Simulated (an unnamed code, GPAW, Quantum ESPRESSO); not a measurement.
# Monolayer H-WS2: surface electronic structure, part 6 of 7

Wanted: the bands by layer, the work function or ionisation potential, and valence spectra of monolayer H-WS2. Spin–orbit coupling is left out of the bands unless a step names it.

What experiments report for this system:
- Band energy, lower spin-split valence band at K against Fermi level: -1.71 eV (spin-resolved ARPES; single-orientation single layer on Au(111), about 45% coverage; 300 K; Energy relative to Fermi level, set by the Au(111) substrate contact; not intrinsic to the freestanding layer). “Spin structure of K valleys in single-layer WS2 on Au(111)”, 2018, arxiv:1807.11235.
- Band energy, valence band maximum at K against Fermi level: -1.7 eV (nano-ARPES; single layer reference; relative to Fermi level, so depends on doping and substrate; literature references cited alongside). “Unidirectional Rashba Spin Splitting in Single Layer WS2(1-x)Se2x alloy”, 2022, arxiv:2212.03248.
- Band energy, valence band maximum (upper band) at K against Fermi level: -1.28 eV (ARPES; singly-oriented epitaxial single layer on Au(111); 300 K; Relative to Fermi level set by Au(111) substrate; 390 meV energy resolution, Gaussian peak position.). “Larger than 80\,% Valley Polarization of Free Carriers in Singly-Oriented Single Layer WS2 on Au(111)”, 2019, arxiv:1907.10553.

unnamed code, Quantum ESPRESSO 7.5 and GPAW 26.7.0; DFT, PBEsol, plane-wave PAW, default files, scalar-relativistic (the session's first sound run).

So far, gap on the k-mesh (eV): 1.99 in steps 3, 4 and 5.

### Step 9. GPAW, plane waves

This step: DFT, PBEsol, PAW datasets of GPAW, plane waves, scalar-relativistic (GPAW 26.7.0).

GPAW, with its own PAW datasets and plane waves, is a further check on the main run's cell.

Input file run.py:

```python
import json
import numpy as np
from ase import Atoms
from ase.parallel import paropen
from gpaw import GPAW, PW, FermiDirac, Mixer, MixerDif, setup_paths

setup_paths.insert(0, '.')
atoms = Atoms(['S', 'W', 'S'],
              cell=[[3.124153, 0.0, -0.0], [-1.562077, 2.705596, 0.0], [-0.0, -0.0, 18.130357]],
              scaled_positions=[[-0.0, -0.0, 0.586399], [0.666667, 0.333333, 0.499633], [-0.0, -0.0, 0.412931]],
              pbc=(True, True, True))
params = dict(mode=PW(420),
              xc='PBEsol',
              kpts={'size': (12, 12, 1), 'gamma': True},
              occupations=FermiDirac(0.02),
              nbands=-8,
              maxiter=200,
              txt='gs.txt',
              mixer=Mixer(0.05, 8, 80))
atoms.calc = calc = GPAW(**params)
atoms.get_potential_energy()
ef = calc.get_fermi_level()
nk, ns = len(calc.get_ibz_k_points()), calc.get_number_of_spins()
out = dict(free=atoms.get_potential_energy(force_consistent=True), ef=ef, nel=calc.get_number_of_electrons(), cell=atoms.cell[:], frac=atoms.get_scaled_positions(wrap=False),
           eig=[[calc.get_eigenvalues(k, s) for k in range(nk)] for s in range(ns)], forces=atoms.get_forces(apply_constraint=False))
out['v'] = calc.get_electrostatic_potential().mean(axis=(0, 1))
out['site_potential'] = calc.get_atomic_electrostatic_potentials()
dos = calc.dos(shift_fermi_level=False)
e = ef + np.arange(-30, 12, 0.05)
out['e'], out['dos'] = e - ef, dos.raw_dos(e, width=0.12)
kpts = [[0.333333, 0.333333, 0.0], [0.316667, 0.316667, 0.0], [0.3, 0.3, 0.0], [0.283333, 0.283333, 0.0], ..., [0.35, 0.3, 0.0]]  # list cut here
bands = calc.fixed_density(kpts=kpts, symmetry='off', txt='bands.txt', convergence={'bands': -2})
out['band_e'] = [[bands.get_eigenvalues(k, s) for k in range(len(kpts))] for s in range(ns)]
bands.write('bands.gpw', mode='all')
with paropen('out.json', 'w') as f:
    json.dump(out, f, default=lambda a: a.tolist())
```

Command:

```bash
$ gpaw-setup -f PBEsol S > setup.log
$ gpaw-setup -f PBEsol W > setup.log
$ OMP_NUM_THREADS=1 mpirun -n 8 gpaw python run.py > run.log
```

Numbers of over 12 decimals in the logs are rounded to 6 here.

What it wrote:

```text
__  _  _
 | _ |_)|_||  |
 |__||  | ||/\| - 26.7.0

units:  Angstrom and eV
cores:  8
OpenMP: True

Versions:

Paths:

Git-hashes:

OMP_NUM_THREADS: 1

Environment variables:
  GPAW_CPUPY:          False
  GPAW_DEBUG:          False
  GPAW_MPI_BACKEND:    cgpaw
  GPAW_MPI_OPTIONS:    None
  GPAW_NO_C_EXTENSION: False
  GPAW_NO_GPU_MPI:     False
  GPAW_TRACE:          False
  GPAW_USE_GPUS:       False

Input parameters:
  mode=PW(ecut=420.0),
  kpts=MonkhorstPack(size=(12, 12, 1), gamma=True),
  maxiter=200,
  mixer=Pulay(name='pulay', nmaxold=8, beta=0.05, weight=80, sigma=0.015, g_ss=None),
  nbands=-8,
  occupations=Occupations(name='fermi-dirac', width=0.02, fixmagmom=False),
  xc=XC(name='PBEsol')

Diagonalizing LCAO Hamiltonian
Converting LCAO to pw mode

       S

            W

       S

Atoms  # Å, Bohr magnetons
|   | symbol |        x |        y |         z |    initial magnetic moments |
|---|--------|----------|----------|-----------|-----------------------------|
| 0 |      S | 0.000000 | 0.000000 | 10.631623 | ( 0.0000,  0.0000,  0.0000) |
| 1 |      W | 1.562078 | 0.901864 |  9.058525 | ( 0.0000,  0.0000,  0.0000) |
| 2 |      S | 0.000000 | 0.000000 |  7.486586 | ( 0.0000,  0.0000,  0.0000) |

Unit cell  # Å
| periodic |         x |         y |         z |   lengths |     angles |
|----------|-----------|-----------|-----------|-----------|------------|
|      yes |  3.124153 |  0.000000 | -0.000000 |  3.124153 |  90.000000 |
|      yes | -1.562077 |  2.705596 |  0.000000 |  3.124153 |  90.000000 |
|      yes | -0.000000 | -0.000000 | 18.130357 | 18.130357 | 120.000007 |

Number of symmetries: 1
Symmetry operations  # r_c * U_cc + t_c -> r_c
|   | kind |            matrix            |
|---|------|------------------------------|
| 0 |  E   |  1, 0, 0,  0, 1, 0,  0, 0, 1 |

BZ-sampling:
  Number of BZ points: 144
  Number of IBZ points: 74

  Monkhorst-Pack size: [12, 12, 1]
  Monkhorst-Pack shift: [0.041667, 0.041667, 0.0]

K-points  # in reciprocal-cell coordinates
|     |                                coordinates |     weight |
|-----|--------------------------------------------|------------|
|   0 | ( -0.00000000,  -0.00000000,   0.00000000) | 0.00694444 |
|   1 | ( -0.00000000,   0.08333333,   0.00000000) | 0.01388889 |
|   2 | ( -0.00000000,   0.16666667,   0.00000000) | 0.01388889 |
|   3 | ( -0.00000000,   0.25000000,   0.00000000) | 0.01388889 |
|   4 | ( -0.00000000,   0.33333333,   0.00000000) | 0.01388889 |
|   5 | ( -0.00000000,   0.41666667,   0.00000000) | 0.01388889 |
|   6 | ( -0.00000000,   0.50000000,   0.00000000) | 0.00694444 |
|   7 | (  0.08333333,  -0.41666667,   0.00000000) | 0.01388889 |
|   8 | (  0.08333333,  -0.33333333,   0.00000000) | 0.01388889 |
|   9 | (  0.08333333,  -0.25000000,   0.00000000) | 0.01388889 |
| ... |                                            |            |
|  73 | (  0.50000000,   0.50000000,   0.00000000) | 0.00694444 |

Plane wave coefficients: 3010
Cutoff: 420.0 eV

Spin-components: 1 (collinear spins)
Bands:           21
Projectors:      16
Spin-degeneracy: 2
Datatype:        complex128

  Storage: CPU
  Wave functions: 74_318_496 bytes (9_289_812 per core)
  Projectors: 81_396_448 bytes (10_174_556 per core)

Parallelization:
  kpt:    8
  domain: 1
  band:   1

Density:
  Valence electrons: 26.0
  Components: 1
  Grid points: [15 15 90]
  Charge: 0.0  # |e|

Potential:
  Grid points: [15 15 90]

species:
  S:
    name:    Sulfur
    Z:       16.0
    valence: 6
    core:    10
    charge:  0.0  # [|e|]
    compensation charges:
      type: gauss
      rc: 0.24  # [Å]
      lmax: 2
    cutoffs:
      filter: 1.77  # [Å]
      core: 1.66  # [Å]
    projectors
    | kind |    occ | energy [eV] | rcut [Å] |
    |------|--------|-------------|----------|
    |   3s |  2.000 |     -17.192 |    0.974 |
    |   3p |  4.000 |      -6.978 |    0.979 |
    |    s |        |      10.020 |    0.974 |
    |    p |        |      20.234 |    0.979 |
    |    d |        |       0.000 |    0.900 |

    Using partial waves for S as LCAO basis

  W:
    name:    Tungsten
    Z:       74.0
    valence: 14
    core:    60
    charge:  0.0  # [|e|]
    compensation charges:
      type: gauss
      rc: 0.40  # [Å]
      lmax: 2
    cutoffs:
      filter: 2.36  # [Å]
      core: 3.02  # [Å]
    projectors
    | kind |    occ | energy [eV] | rcut [Å] |
    |------|--------|-------------|----------|
    |   5s |  2.000 |     -78.864 |    1.344 |
    |   6s |  2.000 |      -5.730 |    1.344 |
    |   5p |  6.000 |     -43.252 |    1.355 |
    |   6p |  0.000 |      -1.338 |    1.355 |
    |   5d |  4.000 |      -4.526 |    1.228 |
    |    d |        |      22.686 |    1.228 |

    Using partial waves for W as LCAO basis

Reference energy: -460323.169833  # eV

eigensolver:
  PPCG
  Converge bands: occupied
  niter=2

density mixing:
  Pulay-Mixer
  Linear mixing parameters: 0.05
  Old densities: 8
  Fourier metric: weight=80, sigma=0.015

occupation numbers:
  Fermi-Dirac:
    width: 0.0200  # eV

poisson solver:
  ecut: 3360.0  # eV

xc functional:
  name: PBEsol with 2 nearest neighbor stencil

convergence criteria:
- Maximum [total energy] change in last 3 cyles: 0.0005 eV / valence electron
- Maximum integral of absolute [dens]ity change: 0.0001 electrons / valence electron
- Maximum integral of absolute [eigenst]ate change: 4e-08 eV^2 / valence electron
maximum number of iterations: 200

SCF iterations
|iter     |      energy | eigst |  dens |
|---------|-------------|-------|-------|
|iter:   1|  -24.144819 | +0.21 |       |
|iter:   2|  -24.117129 | -1.36 | -1.19 |
|iter:   3|  -23.814403 | -1.47 | -1.23 |
|iter:   4|  -23.811905 | -2.95 | -1.59 |
|iter:   5|  -23.813375c| -2.72 | -1.62 |
|iter:   6|  -23.808451c| -2.75 | -1.88 |
|iter:   7|  -23.807624c| -3.55 | -2.19 |
|iter:   8|  -23.807752c| -4.33 | -2.74 |
|iter:   9|  -23.807705c| -4.56 | -2.94 |
|iter:  10|  -23.807705c| -5.38 | -3.60 |
|iter:  11|  -23.807705c| -5.94 | -3.82 |
|iter:  12|  -23.807706c| -6.26 | -3.87 |
|iter:  13|  -23.807706c| -6.96 | -4.58c|
|iter:  14|  -23.807706c| -7.28 | -4.58c|
|iter:  15|  -23.807706c| -7.59c| -5.05c|

Converged in 15 steps
Energy contributions relative to reference atoms: (reference = -460323.169833)

Energy contributions:
  Kinetic:          18.769659
  Coulomb:         -20.103224
  Zero:              0.033106
  External:          0.000000
  Xc:              -22.507248
  Entropy:           0.000000
  Spinorbit:         0.000000
  ----------------------------
  Free energy:     -23.807706
  Extrapolated:    -23.807706

dipole moment: (-6.707498, -19.262553, 0.000072)  # |e|*Ang

Fermi level: -0.077
Eigenvalues  # (at kpt = [-0.000, -0.000, 0.000])
| band index |      eig [eV] | occ [0-2] |
|------------|---------------|-----------|
|          0 |       -74.607 |     2.000 |
|        ... |               |           |
|          5 |       -14.198 |     2.000 |
|          6 |        -7.493 |     2.000 |
|          7 |        -3.744 |     2.000 |
|          8 |        -3.744 |     2.000 |
|          9 |        -3.190 |     2.000 |
|         10 |        -2.436 |     2.000 |
|         11 |        -2.436 |     2.000 |
|         12 |        -1.138 |     2.000 |
|         13 |         2.116 |     0.000 |
|         14 |         2.116 |     0.000 |
|         15 |         2.279 |     0.000 |
|         16 |         2.279 |     0.000 |
|         17 |         4.218 |     0.000 |
|         18 |         4.577 |     0.000 |
|         19 |         4.774 |     0.000 |
|         20 |         5.584 |     0.000 |

Gap: 1.991 eV
Transition (v -> c):
  (s=0, k=52, n=12, [0.33, 0.33, 0.00]) -> (s=0, k=26, n=13, [0.17, 0.17, 0.00])
Direct/indirect transitions are different
Direct gap: 2.032 eV
Transition at: (s=0, k=52, n=12, [0.33, 0.33, 0.00])

Forces  # eV/Ang
|        x |        y |        z |
|----------|----------|----------|
|  0.00001 | -0.00001 |  0.04272 |  # S    0
| -0.00003 |  0.00002 |  0.01996 |  # W    1
|  0.00001 | -0.00001 | -0.06291 |  # S    2

```

This step gave:

- free energy: -23.81 eV
- Fermi energy: -0.07735 eV
- gap on the k-mesh: 1.991 eV
- ionisation potential, upper face: 5.719 eV
- upper vacuum level less the lowest empty level (Kohn–Sham affinity): 3.727 eV
- ionisation potential, lower face: 5.719 eV

A(k,E), total over k along the path and E. Zero: valence-band maximum.

Ten even steps from '0' (0.03 eV⁻¹) to '9' (5.70 eV⁻¹), each cell a mean:
```
000000210000000000122211331000
221000012000000012101222223222
124541000221112210221023323321
110014544579998543113533221011
012220023310001333442000001210
210002221000000000000000000012
000000000000000000000000000000
000000000000000000000000000000
000000000000000000000000000000
222000000222222210000000001222
000222222100000022100012221000
000002322223333221245543100000
000221000122223213542100120000
221002224423332353001222233222
000021012245555300221000002000
233411222220001221001222222432
333321212100000022100000000023
221125320000000002343222222222
000120000000000000002211000000
333322221000000002210012222233
222100001210001220012100002322
000000000012221000000122221000
```
Columns: k along the path (Å⁻¹) from 0 to 3.17; rows upwards: E (eV) from -6.85 to 4.83.

Peaks of A(k,E) at the labelled points: for each region the eleven nearest the zero at most, each over 6 % of that point's highest, and the highest may be left out; weight and spread sum the levels within three half widths or 0.3 eV, so near peaks share levels. Peaks of the spectral function, the first 40 of 81 rows:

| point | weight on | E (eV) | A (1/eV) | weight near the peak | rms spread of levels (eV) |
| --- | --- | --- | --- | --- | --- |
| K | total | -5.99 | 4.116 | 1 | 0 |
| K | total | -5.51 | 4.125 | 1 | 0 |
| K | total | -4.65 | 4.094 | 1 | 0 |
| K | total | -3.91 | 4.138 | 1 | 0 |
| K | total | -3.35 | 4.072 | 1 | 0 |
| K | total | -2.45 | 4.033 | 1 | 0 |
| K | total | 0.01 | 3.941 | 1 | 0 |
| K | total | 2.03 | 4.013 | 1 | 0 |
| K | total | 3.25 | 4.003 | 1 | 0 |
| K | total | 4.19 | 3.985 | 1 | 0 |
| K | top | -5.99 | 1.065 | 0.257 | 0 |
| K | top | -5.51 | 1.301 | 0.317 | 0 |
| K | top | -4.65 | 1.186 | 0.289 | 0 |
| K | top | -3.91 | 1.18 | 0.283 | 0 |
| K | top | -3.35 | 1.635 | 0.406 | 0 |
| K | top | -2.45 | 1.291 | 0.32 | 0 |
| K | top | 0.01 | 0.535 | 0.135 | 0 |
| K | top | 2.03 | 0.21 | 0.051 | 0 |
| K | top | 3.25 | 1.245 | 0.313 | 0 |
| K | top | 4.19 | 0.723 | 0.18 | 0 |
| K | middle | -5.99 | 0.955 | 0.235 | 0 |
| K | middle | -5.51 | 0.515 | 0.12 | 0 |
| K | middle | -4.65 | 0.937 | 0.229 | 0 |
| K | middle | -3.91 | 1.452 | 0.36 | 0 |
| K | middle | -3.37 | 0.184 | 0.036 | 0 |
| K | middle | -2.45 | 0.883 | 0.219 | 0 |
| K | middle | 0.01 | 2.597 | 0.661 | 0 |
| K | middle | 2.03 | 2.876 | 0.72 | 0 |
| K | middle | 3.25 | 1.235 | 0.305 | 0 |
| K | middle | 4.19 | 2.031 | 0.511 | 0 |
| Γ | total | -6.57 | 3.973 | 1 | 0 |
| Γ | total | -2.81 | 8.026 | 2 | 0 |
| Γ | total | -2.27 | 4.214 | 1 | 0 |
| Γ | total | -1.51 | 8.05 | 2 | 0 |
| Γ | total | -0.21 | 4.034 | 1 | 0 |
| Γ | total | 3.05 | 9.56 | 4 | 0.082 |
| Γ | total | 3.19 | 9.463 | 4 | 0.082 |
| Γ | top | -6.57 | 0.938 | 0.236 | 0 |
| Γ | top | -2.81 | 1.08 | 0.264 | 0 |
| Γ | top | -2.27 | 1.303 | 0.319 | 0 |

From the valence-band maximum. Table of planar mean, electrostatic potential by z:

| z (Å) | planar mean, electrostatic potential (eV) |
| --- | --- |
| 0.0 | 5.72 |
| 0.5 | 5.72 |
| 1.0 | 5.72 |
| 1.5 | 5.72 |
| 2.0 | 5.72 |
| 2.5 | 5.72 |
| 3.0 | 5.72 |
| 3.5 | 5.72 |
| 4.0 | 5.72 |
| 4.5 | 5.71 |
| 5.0 | 5.70 |
| 5.5 | 5.62 |
| 6.0 | 5.24 |
| 6.5 | 3.35 |
| 7.0 | -5.00 |
| 7.5 | -19.3 |
| 8.0 | -7.81 |
| 8.5 | -11.2 |
| 9.0 | -23.9 |
| 9.5 | -14.6 |
| 10.0 | -6.59 |
| 10.5 | -17.9 |
| 11.0 | -8.87 |
| 11.5 | 2.30 |
| 12.0 | 5.02 |
| 12.5 | 5.58 |
| 13.0 | 5.69 |
| 13.5 | 5.71 |
| 14.0 | 5.72 |
| 14.5 | 5.72 |
| 15.0 | 5.72 |
| 15.5 | 5.72 |
| 16.0 | 5.72 |
| 16.5 | 5.72 |
| 17.0 | 5.72 |
| 17.5 | 5.72 |
| 18.0 | 5.72 |

The DOS has structure finer than the step of the table below, so its rows give means over 0.5 eV, whole bins alone (the curve runs from -16.2 to 5.4 eV). Peaks (eV: height): -12.40: 4.31, -5.80: 3.28, -4.40: 5.05, -3.60: 4.44, -2.00: 4.46, 2.90: 5.19, 3.40: 4.08.

The DOS by E, zero at the valence-band maximum; means over each step:

| E (eV) | DOS (states/eV/cell) |
| --- | --- |
| -15.5 | 5.0e-5 |
| -15.0 | 0.170 |
| -14.5 | 0.419 |
| -14.0 | 0.492 |
| -13.5 | 0.744 |
| -13.0 | 2.18 |
| -12.5 | 3.68 |
| -12.0 | 0.321 |
| -11.5 | 0 |
| -11.0 | 0 |
| -10.5 | 0 |
| -10.0 | 0 |
| -9.5 | 0 |
| -9.0 | 0 |
| -8.5 | 0 |
| -8.0 | 0 |
| -7.5 | 0 |
| -7.0 | 0.0340 |
| -6.5 | 0.963 |
| -6.0 | 2.26 |
| -5.5 | 2.19 |
| -5.0 | 0.909 |
| -4.5 | 3.46 |
| -4.0 | 1.30 |
| -3.5 | 3.38 |
| -3.0 | 1.62 |
| -2.5 | 1.94 |
| -2.0 | 3.59 |
| -1.5 | 2.09 |
| -1.0 | 2.20 |
| -0.5 | 1.73 |
| 0.0 | 0.338 |
| 0.5 | 4.0e-4 |
| 1.0 | 0 |
| 1.5 | 0.00185 |
| 2.0 | 1.05 |
| 2.5 | 2.61 |
| 3.0 | 3.87 |
| 3.5 | 3.19 |
| 4.0 | 1.88 |
| 4.5 | 1.41 |
| 5.0 | 1.55 |

Levels are drawn here with a half width of 0.08 eV, so heights of A(k,E) don't compare between steps with other widths.

(Continued in part 7 of 7.)

[Logs are printed without paths, hosts, clocks, repeated set-up lines and the standing remarks that a program may print on its own settings, such as how far it seeks lower states.]

[Hosts, paths, dates, database ids (printed as entryN), source tags and the programs' standing remarks are cut or masked in the printed files.]

[Maps of the electrostatic potential energy from the unnamed code leave out the sawtooth potential of an applied field or a dipole correction, so their vacuum need not be flat; work functions include it.]
